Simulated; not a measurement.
# The vacancy V_O in SiO2 (P3_121) at charge +1, part 2 of 2

Wanted: the geometry of V_O at charge +1 in SiO2 (P3_121), and the states that it brings. We take a cell of 432 host atoms with 1 O taken out.

Plane-wave PAW DFT, PBEsol; relaxation and single points of a defect supercell at fixed charge in a uniform background.

So far. Step 3 (Single point): The largest moments in the atoms' spheres: O38 0.05, O178 0.05, O74 0.04, O182 0.04, Si57 0.03, O185 0.03 μB.

### 4. Levels and charges at this geometry

Level of this step: plane-wave PAW DFT, PBEsol; single point of a supercell at fixed charge in a uniform background; PAW set soft_1.

The energy is taken again at one point at (¼, ¼, ¼), on the same structure. This run also reports how far each state near the gap is spread, and the spin density at the nuclei.

The sampling is now one point at (¼, ¼, ¼).

File qp1_M1.quarter/input.yaml:

```yaml
crystal:
  checkpoint: "../qp1_M1.relax.run"
  host: checkpoint
total_charge: 1
basis:
  ecutwfc: 420
  xc_grid: 2
hamiltonian:
  xc: pbesol
  pseudopotentials: { kind: paw, paw: { folder: soft_1 }, xc_functional: pbe }
kpoints:
  mp_grid: { grid: [1, 1, 1], shift: [0.25, 0.25, 0.25] }
magnetization:
  spin_polarized: true
  initial_magnetization: 1
  spin_locking: { lock_magnetization: hard }
scf:
  occupations: { method: fixed }
  max_iter: 80
output:
  forces: true
  charged_corrections:
    epsilon: [2.49, 2.49, 2.52]
    static_epsilon: [4.63, 4.63, 4.85]
    defect_position: [0.407018, 0.52028, 0.52968]
  eigenvalues: true
  eigenstates: { localisation: true }
  efg: {}
checkpoint:
  read: "../qp1_M1.relax.run"
  write: "../qp1_M1.quarter.run"
  compress: false
  write_wavefunctions: false
  write_every: 100000
```

The run is started by

```console
$ dft run input.yaml --threads 32 --pin off --max-ram 84787MiB --backend cuda --events-out ev --progress --plain --runs-dir out --max-vram 78GiB
```

Numbers of over 12 decimals in the logs are rounded to 6 here.

The log of the run:

```text
[...]
GPU FFT provider: cuFFT
GPU libraries: cuBLAS 13.8.1, cuFFT 12.4.0, cuSOLVER 12.3.2
[...]
Crystal: 431 atoms, lattice volume = 5538.706 Å³
Basis set: ecut = 420 eV, 108265 PW (Γ), exchange–correlation on 240×240×300 points (8 copies of the dense FFT grid, shifted against one another)
Bands: 1580, of which v1, the nominal top of the filled ones, is band 1149 counted from 1 (1148 counted from 0)
Symmetry: 1 space group operations
[...]
k-points: 1
[...]
GPU buffer pool allocated for 2160000 grid points (all kernels)
[...]
iter 1 solved again at ethr=1.51e-7 eV; its pass at ethr=3.10e-3 eV (dr2=3.48e-3 eV) is discarded
SCF iter   1: F=—  HF=-250953.381683 eV  |Δ(HF+E_count)|=         —  Δρ=5.33e-6 (↑5.33e-6 ↓5.33e-6)  dr2=7.86e-7  dr2_m=8.76e-9  M=1.000 μB ∫|m|=1.038 μB  Hψ=22463
[...]
SCF converged after 3 iterations
Magnetization: 1.0000 μB (1149.0000 up, 1148.0000 down)
Absolute magnetization: 1.0417 μB (∫|ρ↑−ρ↓|, with the PAW one-centre terms)
[...]
Per-site moments (μB) at R_I (Å): [(2.6097738069593573e-8, 0.668283), (7.352013524252071e-10, 0.667941), (2.343655767633943e-9, 0.668361), [... 6 left out ...]
Free energy (F): -250953.382909 eV
[...]
Internal energy: -250953.382909 eV  (E = F + TS)
E sigma→0 (E₀):  -250953.382909 eV
Fermi energy:    2.476394 (↑ 2.476394, ↓ 2.271112) eV
[...]
--- Forces (eV/Å), atoms counted from 1 ---
  atom   1  Si     0.00085799     0.00027066     0.00005815
  atom   2  Si     0.00022803    -0.00022715     0.00046559
  [... 4 atoms left out ...]
  [... 425 more lines of this table ...]
  max |Σ_I F_I| component: 2.26e-5 eV/Å
--- PAW observables at the nuclei: V_zz in 10²¹ V/m², potentials from the cell's mean, atoms counted from 1 ---
  [...]
--- Band table (eV) ---
[...]
```

Run time: 37 s. Hardware: 1 × NVIDIA GB200 with 32 threads of Arm Neoverse V2, shared host; peak memory 7.4 GiB; 12 min of CPU time.

Under PBEsol at one point at (¼, ¼, ¼) the largest force component on this structure is 0.01 eV/Å.

From eigenstates.tsv, first k-point; energies on the run's zero. The participation number counts the atoms that a state is spread over, of 431; bands count from 0.

| spin | band | energy (eV) | occupation | participation | largest share on | share |
| --- | --- | --- | --- | --- | --- | --- |
| down | 1142 | 2.253 | 1.00 | 111.1 | O24 | 0.03 |
| down | 1143 | 2.259 | 1.00 | 116.8 | O338 | 0.02 |
| down | 1144 | 2.264 | 1.00 | 107.6 | O344 | 0.03 |
| down | 1145 | 2.264 | 1.00 | 106.8 | O415 | 0.02 |
| down | 1146 | 2.268 | 1.00 | 123.0 | O238 | 0.02 |
| down | 1147 | 2.271 | 1.00 | 100.9 | O306 | 0.03 |
| down | 1148 | 3.691 | 0.00 | 5.6 | Si57 | 0.29 |
| down | 1149 | 8.039 | 0.00 | 11.7 | Si57 | 0.19 |
| down | 1150 | 8.284 | 0.00 | 172.3 | Si57 | 0.04 |
| down | 1151 | 8.514 | 0.00 | 261.6 | O159 | 0.01 |
| down | 1152 | 8.534 | 0.00 | 295.0 | O72 | 0.01 |
| up | 1143 | 2.258 | 1.00 | 115.9 | O338 | 0.02 |
| up | 1144 | 2.263 | 1.00 | 108.6 | O344 | 0.02 |
| up | 1145 | 2.264 | 1.00 | 107.9 | O415 | 0.02 |
| up | 1146 | 2.268 | 1.00 | 122.5 | O238 | 0.02 |
| up | 1147 | 2.271 | 1.00 | 100.9 | O306 | 0.03 |
| up | 1148 | 2.476 | 1.00 | 7.8 | Si57 | 0.23 |
| up | 1149 | 7.370 | 0.00 | 5.7 | Si171 | 0.29 |
| up | 1150 | 8.245 | 0.00 | 345.0 | Si171 | 0.01 |
| up | 1151 | 8.495 | 0.00 | 228.3 | Si171 | 0.01 |
| up | 1152 | 8.522 | 0.00 | 285.3 | O72 | 0.01 |
| up | 1153 | 8.540 | 0.00 | 280.3 | Si171 | 0.01 |

Under PBEsol at one point at (¼, ¼, ¼), the highest filled state is spin up, spread over 8 of 431 atoms, and the lowest empty one, 1.21 eV above it, is spin down, spread over 6 of 431 atoms.

The largest moments in the atoms' spheres: O38 0.05, O178 0.05, O74 0.04, O182 0.04, Si57 0.03, O185 0.03 μB.

Contact couplings A = (2/3) μ0 ge μB gN μN ρs / (2S h), for each element's most abundant magnetic isotope:

| atom | isotope | distance from the centre (Å) | contact spin density (e/Å³) | A (MHz) |
| --- | --- | --- | --- | --- |
| Si57 | 29Si | 1.63 | 2.28 | -300.7 |
| Si171 | 29Si | 1.52 | 1.93 | -254.6 |
| O74 | 17O | 2.64 | 0.553 | -49.7 |
| O54 | 17O | 2.51 | 0.408 | -36.6 |
| O185 | 17O | 2.51 | 0.374 | -33.6 |
| O178 | 17O | 2.58 | 0.360 | -32.4 |
| O182 | 17O | 2.21 | 0.347 | -31.1 |
| O38 | 17O | 2.48 | 0.243 | -21.8 |
| Si62 | 29Si | 4.19 | 0.104 | -13.7 |
| Si33 | 29Si | 4.14 | 0.0830 | -10.9 |

From the caveats of place-levels on the PBEsol run of this state at one point at (¼, ¼, ¼), each cut to its opening words:

- charge +1 (1 μB): how wide its charge is, is not read beside other atoms or cores, and a band state would take no correction
- charge +1 (1 μB): flagged: stability check not made

### 5. What came out

```json
{
  "charge": "+1",
  "total moment": "1.00 μB, locked in the input",
  "energy gained in the first finished relaxation of this state as set up": "11.39 eV, from the randomly displaced start",
  "largest displacement from the ideal sites": "0.51 Å",
  "atoms nearest to the centre": "Si 1.52, Si 1.63, O 2.21, O 2.48, O 2.51, O 2.51 Å",
  "correction by place-levels, image charge and alignment (PBEsol)": "0.21 eV",
  "largest moment in an atom's sphere": "0.05 μB on O38, 2.5 Å from the centre; 1 other comes within a tenth of that",
  "highest filled state at the first k-point": "spin up, spread over 8 of 431 atoms",
  "lowest empty state at the first k-point": "1.21 eV above it, spin down, spread over 6 of 431 atoms",
  "largest contact hyperfine coupling": "-301 MHz (29Si, Si57)"
}
```

At charge +1 the cell relaxes by 11.39 eV from its start (a figure that depends in part on that start) in its first finished relaxation; after the last one (PBEsol) atoms stand up to 0.51 Å from the ideal sites; at the first k-point the highest filled state is spread over 8 of 431 atoms and the lowest empty one lies 1.21 eV above it. place-levels (PBEsol) holds charge +1 at 1 μB, and puts (+1/0) at 0.41 eV above the valence top, with a gap of 5.72 eV. The energy fell by 11.394 eV from the randomly displaced start; against the sites as typed, O182 ends farthest off, by 0.51 Å. Limits: one k-point off the zone centre stands for the whole zone; PBEsol makes the gap too small and tends to spread out bound carriers.

[Logs are printed without paths, hosts, clocks, repeated set-up lines and the standing remarks that a program may print on its own settings, such as how far it seeks lower states.]

[Hosts, paths, dates, database ids (printed as entryN), source tags and the programs' standing remarks are cut or masked in the printed files.]

[A defect's name tells the site on which it was built; relaxed atoms can leave that site.]

[For some hosts the program warned that the k-mesh of the response run may be too coarse for force constants and the static dielectric constant; such warnings are not shown here.]
